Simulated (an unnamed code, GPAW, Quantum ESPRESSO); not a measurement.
# Simulated XPS, UPS and emission spectra of Li2O

Wanted: projected DOS of Li2O, weighted into photoemission and X-ray emission spectra, at several levels of theory.

Method: DFT, PBE, plane-wave PAW, default files, scalar-relativistic, in the first sound run; inputs show where later runs differ, in the unnamed code, Quantum ESPRESSO 7.5 and GPAW 26.7.0.

### Step 1. Starting point

The structure is cubic, space group Fm-3m (No. 225). Conventional cell: a = 4.610 Å, b = 4.610 Å, c = 4.610 Å, α = 90.00°, β = 90.00°, γ = 90.00°. Nearest to O lie 8 Li at 2.00 Å. Li has 4 O at 2.00 Å nearest. Farther neighbours and most contacts between anions are not listed.

### Step 2. The base run

The base run gives the projected DOS, from which the spectra are built. The DOS is taken on a denser mesh than the density.

input.yaml

```yaml
crystal:
  lattice:
    - [0.0, 2.305, 2.305]
    - [2.305, 0.0, 2.305]
    - [2.305, 2.305, 0.0]
  atoms:
    - { symbol: O, position: [0.0, 0.0, 0.0] }
    - { symbol: Li, position: [0.75, 0.75, 0.75] }
    - { symbol: Li, position: [0.25, 0.25, 0.25] }
kpoints:
  mp_grid: { grid: [10, 10, 10] }
  band_path:
    path:
      - [[0.0, 0.0, 0.0], [0.5, 0.0, 0.5], [0.625, 0.25, 0.625]]
      - [[0.375, 0.375, 0.75], [0.0, 0.0, 0.0], [0.5, 0.5, 0.5], [0.5, 0.25, 0.75], [0.5, 0.0, 0.5]]
    npoints: 15
scf:
  occupations: { method: fermi_dirac, width: 0.02 }
  n_extra_bands: 10
hamiltonian:
  xc: pbe
  pseudopotentials: { kind: paw }
output:
  forces: true
  stress: true
  dos:
    projected: true
    de: 0.05
    e_range: [-28, 12]
    nscf_kmesh: { grid: [18, 18, 18] }
  fatbands: true
  write_density: true
  write_potential: true
  elf: true
  volumetric_format: npy
```

The run is started by

```bash
$ dft run input.yaml --threads 4 --pin off --max-ram 8192MiB --backend cpu --events-out ev --progress --plain --runs-dir out
```

Numbers of over 12 decimals in the logs are rounded to 6 here.

What it wrote:

```text
scf.n_extra_bands = 10 over 6 filled bands (N_el = 12.0): the run solves 16 bands
Engine: dft, aarch64-unknown-linux-gnu
Pseudopotentials: kind: paw
Pseudopotential: O, paw, valence charge 6, recommended cutoff 420 eV (normal), O.paw
Pseudopotential: Li, paw, valence charge 3, recommended cutoff 420 eV (normal), Li.paw
Functional definition: PBE
  parameter kappa = 0.804
  parameter beta = 0.066725
  exchange = pbe_x(kappa = kappa, mu = beta*pi^2/3)
  correlation = pbe_c(beta = beta)
Crystal: 3 atoms, lattice volume = 24.493 Å³
Basis set: ecut = 420 eV, 531 PW (Γ), exchange–correlation on 48×48×48 points (8 copies of the dense FFT grid, shifted against one another)
Bands: 16, of which v1, the nominal top of the filled ones, is band 6 counted from 1 (5 counted from 0)
Symmetry: 48 space group operations
Space group: Fm-3m (ITA 225), of the structure as read, at distance tolerance 2.9e-5 Å
k-points: 47 of 1000
Non-local potential: O, projectors of the file, l = 0: 2, l = 1: 2, l = 2: 1
Non-local potential: Li, projectors of the file, l = 0: 3, l = 1: 2, l = 2: 1
PAW form: soft (Blöchl's): semilocal exchange-correlation on the pseudo side does not see the compensation charge
PAW one-centre angular grid: O, 110 points (default); XC on 64 Gauss nodes
PAW one-centre angular grid: Li, 110 points (default); XC on 64 Gauss nodes
Initial density: superposition of atomic densities (neutral atoms: chi_scale 0, normalization atom), corrected by the library's trained network
Initial wavefunctions: pseudopotential atomic-orbital guess
Functional: x = pbe(κ = 0.804, μ = 0.219515), c = pbe(β = 0.066725)
SCF iter   1: F=—  HF=-979.862034 eV  |F-HF|=—  |Δ(HF+E_count)|=         —  Δρ=4.92e-4  dr2=9.77e-6  ethr=1.77e-3  ⟨swp⟩=5.4  Hψ=3483  notcnv=0  defer=22
preconditioner: auto → none  [insulator: Δε(μ)=5.000 eV  Ē_g=22.676 eV  σ=0.020 eV  W_gap=1.00  n_scr=8 (ndim 8)  ℏωp=21.2 eV  f_vac=0.000  D(μ)=0.00/eV (n_scr^D=0)  ε∞_Penn≈1.9]
SCF iter   2: F=—  HF=-979.862076 eV  |F-HF|=—  |Δ(HF+E_count)|=   4.23e-5  Δρ=5.20e-4  dr2=5.00e-5  ethr=8.14e-8  ⟨swp⟩=2.7  Hψ=1399  notcnv=0  defer=193
SCF iter   3: F=—  HF=-979.862085 eV  |F-HF|=—  |Δ(HF+E_count)|=   9.05e-6  Δρ=2.81e-4  dr2=1.51e-5  ethr=8.14e-8  ⟨swp⟩=2.0  Hψ=679  notcnv=0  defer=193
iter 4 did not close the SCF: its close was put off for the readings that it lacked (scf_convergence_deferred on its scf_iter line)
SCF iter   4: F=-979.862093 eV  HF=-979.862093 eV  |F-HF|=3.15e-8  |Δ(HF+E_count)|=   7.28e-6  Δρ=1.95e-5  dr2=3.20e-8  ethr=8.14e-8  ⟨swp⟩=2.0  Hψ=719  notcnv=0  defer=193
iter 5 did not close the SCF: its close was put off for the readings that it lacked (scf_convergence_deferred on its scf_iter line)
SCF iter   5: F=-979.862093 eV  HF=-979.862093 eV  |F-HF|=1.23e-10  |Δ(HF+E_count)|=   3.31e-8  Δρ=9.95e-7  dr2=7.90e-11  ethr=2.67e-10  ⟨swp⟩=2.7  Hψ=725  notcnv=0  defer=193
SCF iter   6: F=-979.862093 eV  HF=-979.862093 eV  |F-HF|=6.82e-13  |Δ(HF+E_count)|=  1.35e-10  Δρ=8.37e-8  dr2=7.26e-13  ethr=1.00e-12  ⟨swp⟩=6.1  Hψ=3355  notcnv=0
SCF 1 converged in 6 iterations: F = -979.862093 eV  dr2 = 7.26e-13
  greatest PAW one-centre occupation: 1.000 electrons in one spin orbital (limit 2), on the Li atom at site 2 (counted from 0), in its partial waves of l = 0
NSCF: frozen V_eff on 92 k-points
NSCF: frozen V_eff on 195 k-points
SCF converged after 6 iterations
Free energy (F): -979.862093 eV
Harris-Foulkes:  -979.862093 eV  (|F-HF|=6.82e-13)
Internal energy: -979.862093 eV  (E = F + TS)
E sigma→0 (E₀):  -979.862093 eV
Fermi energy:    5.481385 eV
--- Per-component energies (eV) ---
  E_band       = -173.201126
  E_kinetic    = 222.819323
  E_local      = -566.641342  (includes V_loc(G=0)·N_el)
  E_nonlocal   = -18.067129
  E_hartree    = 187.352303
  E_xc         = -97.606382
  E_vxc        = -124.917179  (∫ρ·V_xc dr)
  E_paw        = -200.239975  (= ΣΔE_a)
  E_vpaw       = -61.102017  (= ΣTr[D̂ρ^β])
  E_aug_tail   = 0.002620  (compensation charges beyond the density's cutoff)
  E_ewald      = -507.481511
  E_smearing   = -0.000000  (= −TS)
  E_closure    = 0.000000  (closes the sum)
  Σ components = -979.862093   (vs F -979.862093, Δ=0.00e0)
--- Forces (eV/Å), atoms counted from 1 ---
  atom   1  O     -0.00000000     0.00000000    -0.00000000
  atom   2  Li    -0.00000000     0.00000000    -0.00000000
  atom   3  Li    -0.00000000     0.00000000     0.00000000
  max |Σ_I F_I| component: 5.55e-17 eV/Å
--- Stress (GPa, compression-positive) ---
        0.847779       0.000000      -0.000000
        0.000000       0.847779       0.000000
        0.000000      -0.000000       0.847779
  P = ⅓ Tr σ = 0.8478 GPa (8.478 kbar)
--- Band table (eV; the first three rows and the last of 47) ---
  k-point 0: bands = [... 2 lower, -12.4790, 2.9729, 2.9729, 2.9729, 8.2851, 14.9530, 14.9530, 14.9530, ... 6 higher]
  k-point 1: bands = [... 2 lower, -12.4596, 2.6321, 2.9262, 2.9262, 8.5603, 14.9731, 15.0995, 15.0995, ... 6 higher]
  k-point 2: bands = [... 2 lower, -12.4071, 1.8466, 2.8067, 2.8067, 9.2549, 14.9016, 15.3707, 15.3707, ... 6 higher]
  k-point 46: bands = [... 2 lower, -12.1987, 1.1796, 1.4454, 1.5116, 9.8622, 13.8328, 16.9706, 17.3395, ... 6 higher]
```

Run time: 2.2 s. Hardware: 4 threads of Arm Neoverse N1, shared host; peak memory 0.29 GiB.

The column dr2 measures how far the density is from self-consistency, as an energy; F and HF (Harris–Foulkes) agree once it is small.

This step gave:

| Quantity | Value |
| --- | --- |
| free energy | -979.8621 eV |
| Fermi energy | 5.481 eV |
| symmetry operations | 48 |
| pressure | 0.8478 GPa |
| gap on the k-mesh | 5.004 eV |
| zero of energy | valence-band maximum |
| share of occupied states in no projected shell | 0.0187 of the occupied states in the window |
| gap on the path | 5.004 eV |
| least direct gap on the path | 5.312 eV |
| valence top on path | 0 eV |

Electronic bands along the path, in eV, zero at the valence-band maximum; v1 is the highest filled band, c1 the lowest empty one:

| point | v3 | v2 | v1 | c1 |
| --- | --- | --- | --- | --- |
| Γ | 0.00 | 0.00 | 0.00 | 5.31 |
| 0.47 of the way | -0.99 | -0.67 | -0.67 | 6.16 |
| X | -1.60 | -1.39 | -1.39 | 5.00 |
| 0.47 of the way | -1.59 | -1.59 | -1.32 | 5.42 |
| U | -2.02 | -1.52 | -1.09 | 6.58 |
| jump to K | -2.02 | -1.52 | -1.09 | 6.58 |
| 0.47 of the way | -1.84 | -0.87 | -0.27 | 7.30 |
| Γ | 0.00 | 0.00 | 0.00 | 5.31 |
| 0.47 of the way | -1.42 | -0.21 | -0.21 | 6.58 |
| L | -2.78 | -0.45 | -0.45 | 9.26 |
| 0.53 of the way | -2.43 | -1.06 | -0.86 | 7.90 |
| W | -1.83 | -1.49 | -1.49 | 7.21 |
| 0.47 of the way | -1.65 | -1.57 | -1.42 | 6.02 |
| X | -1.60 | -1.39 | -1.39 | 5.00 |

Of the projections kept (O s, O p, Li s, not projected), the largest for each band there; the rest of the weight can lie on other orbitals:

| point | v3 | v2 | v1 | c1 |
| --- | --- | --- | --- | --- |
| Γ | O p 0.99 | O p 0.99 | O p 0.99 | Li s 0.66 |
| X | O p 0.88 | O p 0.95 | O p 0.95 | not projected 1.00 |
| U | O p 0.87 | O p 0.89 | O p 0.96 | not projected 0.94 |
| K | O p 0.87 | O p 0.89 | O p 0.96 | not projected 0.94 |
| Γ | O p 0.99 | O p 0.99 | O p 0.99 | Li s 0.66 |
| L | O p 0.78 | O p 0.98 | O p 0.98 | Li s 0.74 |

The electronic bands as a text plot (rows in eV):

```
    9.0 |                                        +++
    8.5 |                                      ++   ++
    8.0 |                   +++                       +
    7.5 |                  +   ++             +        +++
    7.0 |                 +                  +            ++
    6.5 |                +       ++        ++               +
    6.0 |   +++++       +          +      +                  +
    5.5 |+++     ++    +            ++++++                    ++
    5.0 |          ++++                                         +
    4.5 |
    4.0 |
    3.5 |
    3.0 |
    2.5 |
    2.0 |
    1.5 |
    1.0 |
    0.5 |
    0.0 |****                   *************
   -0.5 |   ***             **** ****    *   *********
   -1.0 |     *****     **** **** *       **         ****
   -1.5 |        ************    *          *           *********
   -2.0 |                *** ****            **         ****
   -2.5 |                   *                  *********
         Γ           X  U|K            Γ         L        W     X
```

The DOS has structure finer than the step of the table below, so its rows give means over 1 eV, whole bins alone (the curve runs from -16.9 to 14.5 eV). Peaks (eV: height): total -15.2: 14.0, -1.3: 3.61, 13.4: 2.36; O 2p -2.2: 1.81, -1.3: 3.30; Li 2s -15.3: 0.908, 7.7: 0.349, 10.4: 0.630, 13.6: 0.872; Li 2p* 7.2: 0.446, 10.5: 0.796, 12.4: 1.76, 13.4: 1.60; O 2s -15.2: 13.1.

* holds the states left over by the projection beside any projected weight of its own. Table of DOS by E, zero at the valence-band maximum; means over each step; values in states/eV/cell:

| E (eV) | total | O 2p | Li 2s | Li 2p* | O 2s |
| --- | --- | --- | --- | --- | --- |
| -16 | 0.00360 | 0 | 0.00105 | 0 | 0.00255 |
| -15 | 2.00 | 1.4e-4 | 0.215 | 0 | 1.77 |
| -14 | 0 | 0 | 0 | 0 | 0 |
| -13 | 0 | 0 | 0 | 0 | 0 |
| -12 | 0 | 0 | 0 | 0 | 0 |
| -11 | 0 | 0 | 0 | 0 | 0 |
| -10 | 0 | 0 | 0 | 0 | 0 |
| -9 | 0 | 0 | 0 | 0 | 0 |
| -8 | 0 | 0 | 0 | 0 | 0 |
| -7 | 0 | 0 | 0 | 0 | 0 |
| -6 | 0 | 0 | 0 | 0 | 0 |
| -5 | 0 | 0 | 0 | 0 | 0 |
| -4 | 0 | 0 | 0 | 0 | 0 |
| -3 | 0.184 | 0.146 | 0.0360 | 0.00191 | 5.1e-4 |
| -2 | 1.64 | 1.36 | 0.218 | 0.0443 | 0.0134 |
| -1 | 3.32 | 3.10 | 0.122 | 0.0869 | 0.00822 |
| 0 | 0.858 | 0.835 | 0.00588 | 0.0163 | 8.5e-4 |
| 1 | 0 | 0 | 0 | 0 | 0 |
| 2 | 0 | 0 | 0 | 0 | 0 |
| 3 | 0 | 0 | 0 | 0 | 0 |
| 4 | 0 | 0 | 0 | 0 | 0 |
| 5 | 0.0518 | 0.00121 | 0.0104 | 0.0381 | 0.00217 |
| 6 | 0.483 | 0.0411 | 0.197 | 0.192 | 0.0534 |
| 7 | 0.811 | 0.0945 | 0.314 | 0.345 | 0.0575 |
| 8 | 0.586 | 0.0801 | 0.266 | 0.216 | 0.0227 |
| 9 | 0.0680 | 0.0106 | 0.0427 | 0.0130 | 0.00158 |
| 10 | 0.386 | 0.00500 | 0.211 | 0.153 | 0.0164 |
| 11 | 0.850 | 0.0178 | 0.319 | 0.496 | 0.0172 |
| 12 | 1.13 | 0.0238 | 0.242 | 0.856 | 0.00476 |
| 13 | 2.03 | 0.0685 | 0.517 | 1.44 | 0.00230 |

Simulated valence spectra by photon energy, shown to 13 eV, since a deeper line would dwarf them at some energies; the 100 % can be that line's tail at the edge; this run's widths, added to any smearing of the DOS itself: Gaussian 0.2 eV, Lorentzian 0.05 eV plus 0.03 an eV of depth. Table of intensity by binding energy, zero at the valence-band maximum; values in % of the maximum within 13 eV:

| binding energy (eV) | 21.2 eV | 100 eV | 150 eV | 1486.7 eV | 9251.7 eV |
| --- | --- | --- | --- | --- | --- |
| -1.0 | 0.585 | 0.601 | 0.613 | 0.915 | 2.15 |
| -0.5 | 1.19 | 1.21 | 1.22 | 1.54 | 2.79 |
| 0.0 | 15.0 | 15.1 | 15.1 | 14.8 | 13.3 |
| 0.5 | 91.7 | 91.8 | 91.8 | 89.2 | 76.3 |
| 1.0 | 100.0 | 99.9 | 100.0 | 99.7 | 95.4 |
| 1.5 | 60.8 | 60.5 | 60.7 | 65.3 | 81.5 |
| 2.0 | 48.5 | 48.0 | 48.3 | 55.0 | 79.7 |
| 2.5 | 28.9 | 28.3 | 28.4 | 30.9 | 38.9 |
| 3.0 | 2.44 | 2.42 | 2.45 | 3.12 | 5.74 |
| 3.5 | 0.790 | 0.814 | 0.839 | 1.46 | 4.01 |
| 4.0 | 0.439 | 0.472 | 0.497 | 1.15 | 3.83 |
| 4.5 | 0.287 | 0.325 | 0.352 | 1.05 | 3.95 |
| 5.0 | 0.204 | 0.247 | 0.277 | 1.04 | 4.21 |
| 5.5 | 0.154 | 0.202 | 0.234 | 1.08 | 4.56 |
| 6.0 | 0.120 | 0.174 | 0.210 | 1.14 | 5.01 |
| 6.5 | 0.0967 | 0.157 | 0.197 | 1.24 | 5.55 |
| 7.0 | 0.0796 | 0.148 | 0.193 | 1.36 | 6.21 |
| 7.5 | 0.0667 | 0.144 | 0.195 | 1.52 | 7.01 |
| 8.0 | 0.0567 | 0.146 | 0.203 | 1.72 | 7.99 |
| 8.5 | 0.0488 | 0.152 | 0.218 | 1.96 | 9.20 |
| 9.0 | 0.0425 | 0.163 | 0.240 | 2.28 | 10.7 |
| 9.5 | 0.0373 | 0.179 | 0.271 | 2.68 | 12.6 |
| 10.0 | 0.0331 | 0.204 | 0.313 | 3.20 | 15.2 |
| 10.5 | 0.0295 | 0.238 | 0.372 | 3.90 | 18.5 |
| 11.0 | 0.0265 | 0.287 | 0.455 | 4.86 | 23.1 |
| 11.5 | - | 0.359 | 0.574 | 6.24 | 29.7 |
| 12.0 | - | 0.468 | 0.755 | 8.30 | 39.6 |
| 12.5 | - | 0.644 | 1.04 | 11.6 | 55.3 |

Maxima picked by a test of local sharpness, so broad peaks and shoulders can be missing; peaks within 0.45 eV of a curve's cut are left out. Valence peaks, by row:

| photon energy (eV) | binding energy (eV) | height (% of the maximum within 13 eV) | main shell | its share (%) |
| --- | --- | --- | --- | --- |
| 21.2 | 2.13 | 51.33 | O 2p | 96.51 |
| 21.2 | 0.9801 | 100 | O 2p | 99.14 |
| 21.2 | 0.7801 | 99.95 | O 2p | 99.4 |
| 100 | 15.23 | 64.22 | O 2s | 99.16 |
| 100 | 2.13 | 50.69 | O 2p | 97.95 |
| 100 | 0.7301 | 100 | O 2p | 99.63 |
| 150 | 15.23 | 105.5 | O 2s | 99.43 |
| 150 | 2.13 | 50.98 | O 2p | 97.24 |
| 150 | 0.9301 | 99.98 | O 2p | 99.29 |
| 150 | 0.7301 | 100 | O 2p | 99.47 |
| 1487 | 15.23 | 1190 | O 2s | 99.86 |
| 1487 | 2.13 | 57.18 | O 2p | 81.69 |
| 1487 | 1.13 | 100 | O 2p | 92.99 |
| 9252 | 15.23 | 5684 | O 2s | 99.93 |
| 9252 | 2.08 | 80.43 | O 2s | 53.33 |
| 9252 | 1.23 | 100 | O 2p | 66 |

Shapes are the site's partial DOS without matrix elements, which overweights lines from ligand s bands. Intensity, O K against emission energy less the core level's binding energy, zero at the valence-band maximum; read off at these points:

emission energy less the core level's binding energy (eV), intensity, O K (% of the unpolarised maximum) and a bar:
```
      -16        0.0 
      -15        0.0 
      -14        0.0 
      -13        0.0 
      -12        0.0 
      -11        0.1 
      -10        0.1 
       -9        0.1 
       -8        0.1 
       -7        0.2 
       -6        0.3 
       -5        0.5 
       -4        0.9 
       -3        4.6 #
       -2       48.3 ###############
       -1       99.7 ##############################
        0       20.4 ######
        1        1.5
```

Sums over each group's atoms; left-over states aren't shared out by site. Site centres, by row:

| group | element | shell | occupied states | centre of occupied part (eV) | centre up to the window's top (eV) |
| --- | --- | --- | --- | --- | --- |
| O1 | O | 2s | 1.8 | -15.06 | -12.91 |
| O1 | O | 2p | 5.446 | -1.183 | -0.3424 |
| Li2 | Li | 2s | 0.5973 | -6.663 | 8.025 |

Shapes are the site's partial DOS without matrix elements, which overweights lines from ligand s bands. Emission peaks, by row:

| line | energy (eV) | height (%) |
| --- | --- | --- |
| O K | -2.08 | 49.25 |
| O K | -0.8801 | 100 |

The broadened DOS, unweighted empty DOS has structure finer than the step of the table below, so its rows give means over 0.5 eV, whole bins alone (the curve runs from -0.955 to 13.8 eV). Peaks (eV: height): 7.34: 0.878, 10.54: 1.06, 13.44: 2.19.

The broadened DOS, unweighted empty DOS by E, zero at the valence-band maximum; means over each step:

| E (eV) | broadened DOS, unweighted empty DOS (states/eV/cell) |
| --- | --- |
| 4.0 | 0 |
| 4.5 | 0.00105 |
| 5.0 | 0.0433 |
| 5.5 | 0.216 |
| 6.0 | 0.482 |
| 6.5 | 0.696 |
| 7.0 | 0.809 |
| 7.5 | 0.850 |
| 8.0 | 0.596 |
| 8.5 | 0.239 |
| 9.0 | 0.0646 |
| 9.5 | 0.0132 |
| 10.0 | 0.303 |
| 10.5 | 0.970 |
| 11.0 | 0.826 |
| 11.5 | 0.739 |
| 12.0 | 1.07 |
| 12.5 | 1.75 |
| 13.0 | 2.00 |
| 13.5 | 2.11 |

Valence density in the ac plane of a cell with a along [110], b along [-110] and c along [001] of the cube at fractional y = 0.000, with atoms of O and Li within 0.2 Å of it. It is the smooth field of the valence electrons, not physical close to the nuclei.

Values in e/Å³, 7 rows by 16 columns, each cell a mean:
```
3.8 1.6 0.4 0.2 0.3 0.2 0.9 3.0 3.8 1.6 0.4 0.2 0.3 0.2 0.9 3.0
0.3 0.2 0.3 3.7 5.8 1.0 0.2 0.3 0.3 0.2 0.3 3.7 5.8 1.0 0.2 0.3
0.0 0.0 0.1 0.7 1.0 0.2 0.0 0.0 0.0 0.0 0.1 0.7 1.0 0.2 0.0 0.0
0.0 0.0 0.1 0.1 0.1 0.1 0.0 0.0 0.0 0.0 0.1 0.1 0.1 0.1 0.0 0.0
0.1 0.1 0.1 1.6 2.6 0.4 0.1 0.1 0.1 0.1 0.1 1.6 2.6 0.4 0.1 0.1
0.6 0.4 0.3 2.8 4.4 0.8 0.3 0.5 0.6 0.4 0.3 2.8 4.4 0.8 0.3 0.5
5.2 2.2 0.4 0.1 0.1 0.2 1.2 4.2 5.2 2.2 0.4 0.1 0.1 0.2 1.2 4.2
```
Columns run along a (6.5 Å), rows up along c (4.6 Å), edges of the conventional cell, whose origin can differ from the input's. Atoms in or near the plane, at fractional coordinates: O at (0.00, 0.00), O at (0.50, 0.00), Li at (0.25, 0.75), Li at (0.75, 0.75), Li at (0.25, 0.25), Li at (0.75, 0.25).

Electrostatic potential energy in the ac plane of a cell with a along [110], b along [-110] and c along [001] of the cube at fractional y = 0.000, with atoms of O and Li within 0.2 Å of it. With pseudopotentials it is smooth inside the atoms' cores, unlike the true potential.

Values in eV, 7 rows by 16 columns, each cell a mean:
```
-26  -8   5  -1  -3   3   0 -21 -26  -8   5  -1  -3   3   0 -21
  7   6  -3 -22 -28 -11   5   7   7   6  -3 -22 -28 -11   5   7
  7   6   2  -7  -9  -1   5   7   7   6   2  -7  -9  -1   5   7
  7   7   6   4   4   5   6   7   7   7   6   4   4   5   6   7
  7   6   0 -13 -17  -5   5   7   7   6   0 -13 -17  -5   5   7
  4   6  -1 -19 -24  -9   5   5   4   6  -1 -19 -24  -9   5   5
-33 -15   6   3   2   5  -3 -29 -33 -15   6   3   2   5  -3 -29
```
Columns run along a (6.5 Å; values clipped at the 3rd and 97th percentile), rows up along c (4.6 Å), edges of the conventional cell, whose origin can differ from the input's. Atoms in or near the plane, at fractional coordinates: O at (0.00, 0.00), O at (0.50, 0.00), Li at (0.25, 0.75), Li at (0.75, 0.75), Li at (0.25, 0.25), Li at (0.75, 0.25).

ELF in the ac plane of a cell with a along [110], b along [-110] and c along [001] of the cube at fractional y = 0.000, with atoms of O and Li within 0.2 Å of it. It is the smooth field of the valence electrons, not physical close to the nuclei.

Values, 7 rows by 16 columns, each cell a mean:
```
0.71 0.79 0.48 0.13 0.14 0.31 0.71 0.74 0.71 0.79 0.48 0.13 0.14 0.31 0.71 0.74
0.58 0.39 0.13 0.71 0.88 0.30 0.25 0.54 0.58 0.39 0.13 0.71 0.88 0.30 0.25 0.54
0.09 0.05 0.04 0.22 0.29 0.07 0.04 0.09 0.09 0.05 0.04 0.22 0.29 0.07 0.04 0.09
0.04 0.04 0.04 0.04 0.04 0.04 0.04 0.04 0.04 0.04 0.04 0.04 0.04 0.04 0.04 0.04
0.17 0.09 0.06 0.39 0.52 0.17 0.05 0.14 0.17 0.09 0.06 0.39 0.52 0.17 0.05 0.14
0.70 0.54 0.19 0.57 0.73 0.23 0.37 0.67 0.70 0.54 0.19 0.57 0.73 0.23 0.37 0.67
0.59 0.78 0.58 0.16 0.07 0.39 0.78 0.70 0.59 0.78 0.58 0.16 0.07 0.39 0.78 0.70
```
Columns run along a (6.5 Å), rows up along c (4.6 Å), edges of the conventional cell, whose origin can differ from the input's. Atoms in or near the plane, at fractional coordinates: O at (0.00, 0.00), O at (0.50, 0.00), Li at (0.25, 0.75), Li at (0.75, 0.75), Li at (0.25, 0.25), Li at (0.75, 0.25).

The spectra weight each projected shell by its atomic cross section (Dirac–Hartree–Slater) and angular factor, for unpolarised light with the analyser at 90° from the beam. Broadening, on top of any smearing of the DOS itself: a Gaussian of 0.2 eV and a Lorentzian of 0.05 eV plus 0.03 times the binding energy (full widths), Fermi edge at 77 K. Curves are cut 10 eV under the photon energy, above any shell that the free atom's threshold puts out of reach, or at the lower edge of the window: 11.2 eV at 21.2 eV, 16.9 eV at 100 eV, 16.9 eV at 150 eV, 16.9 eV at 1486.7 eV and 16.9 eV at 9251.7 eV. A star in tables and legends marks shells that hold the states left over by the projection (1.9 % of the filled ones), a stand-in for orbitals that the files don't project on. Dipole terms alone, which is rough above 3 keV; no background, satellites or final-state effects.

Share of each shell in the spectrum's area (%), by photon energy:

| shell | 21.2 eV | 100 eV | 150 eV | 1486.7 eV | 9251.7 eV |
| --- | --- | --- | --- | --- | --- |
| O 2s | 0.0 | 24.6 | 35.0 | 86.4 | 97.5 |
| O 2p | 98.4 | 74.8 | 64.5 | 13.3 | 2.3 |

At this level the gap is 5.00 eV on the path.

(Continued in part 2 of 9.)

[Logs are printed without paths, hosts, clocks, repeated set-up lines and the standing remarks that a program may print on its own settings, such as how far it seeks lower states.]

[Hosts, paths, dates, database ids (printed as entryN), source tags and the programs' standing remarks are cut or masked in the printed files.]

[Maps of the electrostatic potential energy from the unnamed code leave out the sawtooth potential of an applied field or a dipole correction, so their vacuum need not be flat; work functions include it.]

[Peak lists hold at most the 14 tallest peaks of each spectrum; further lines can be left out.]
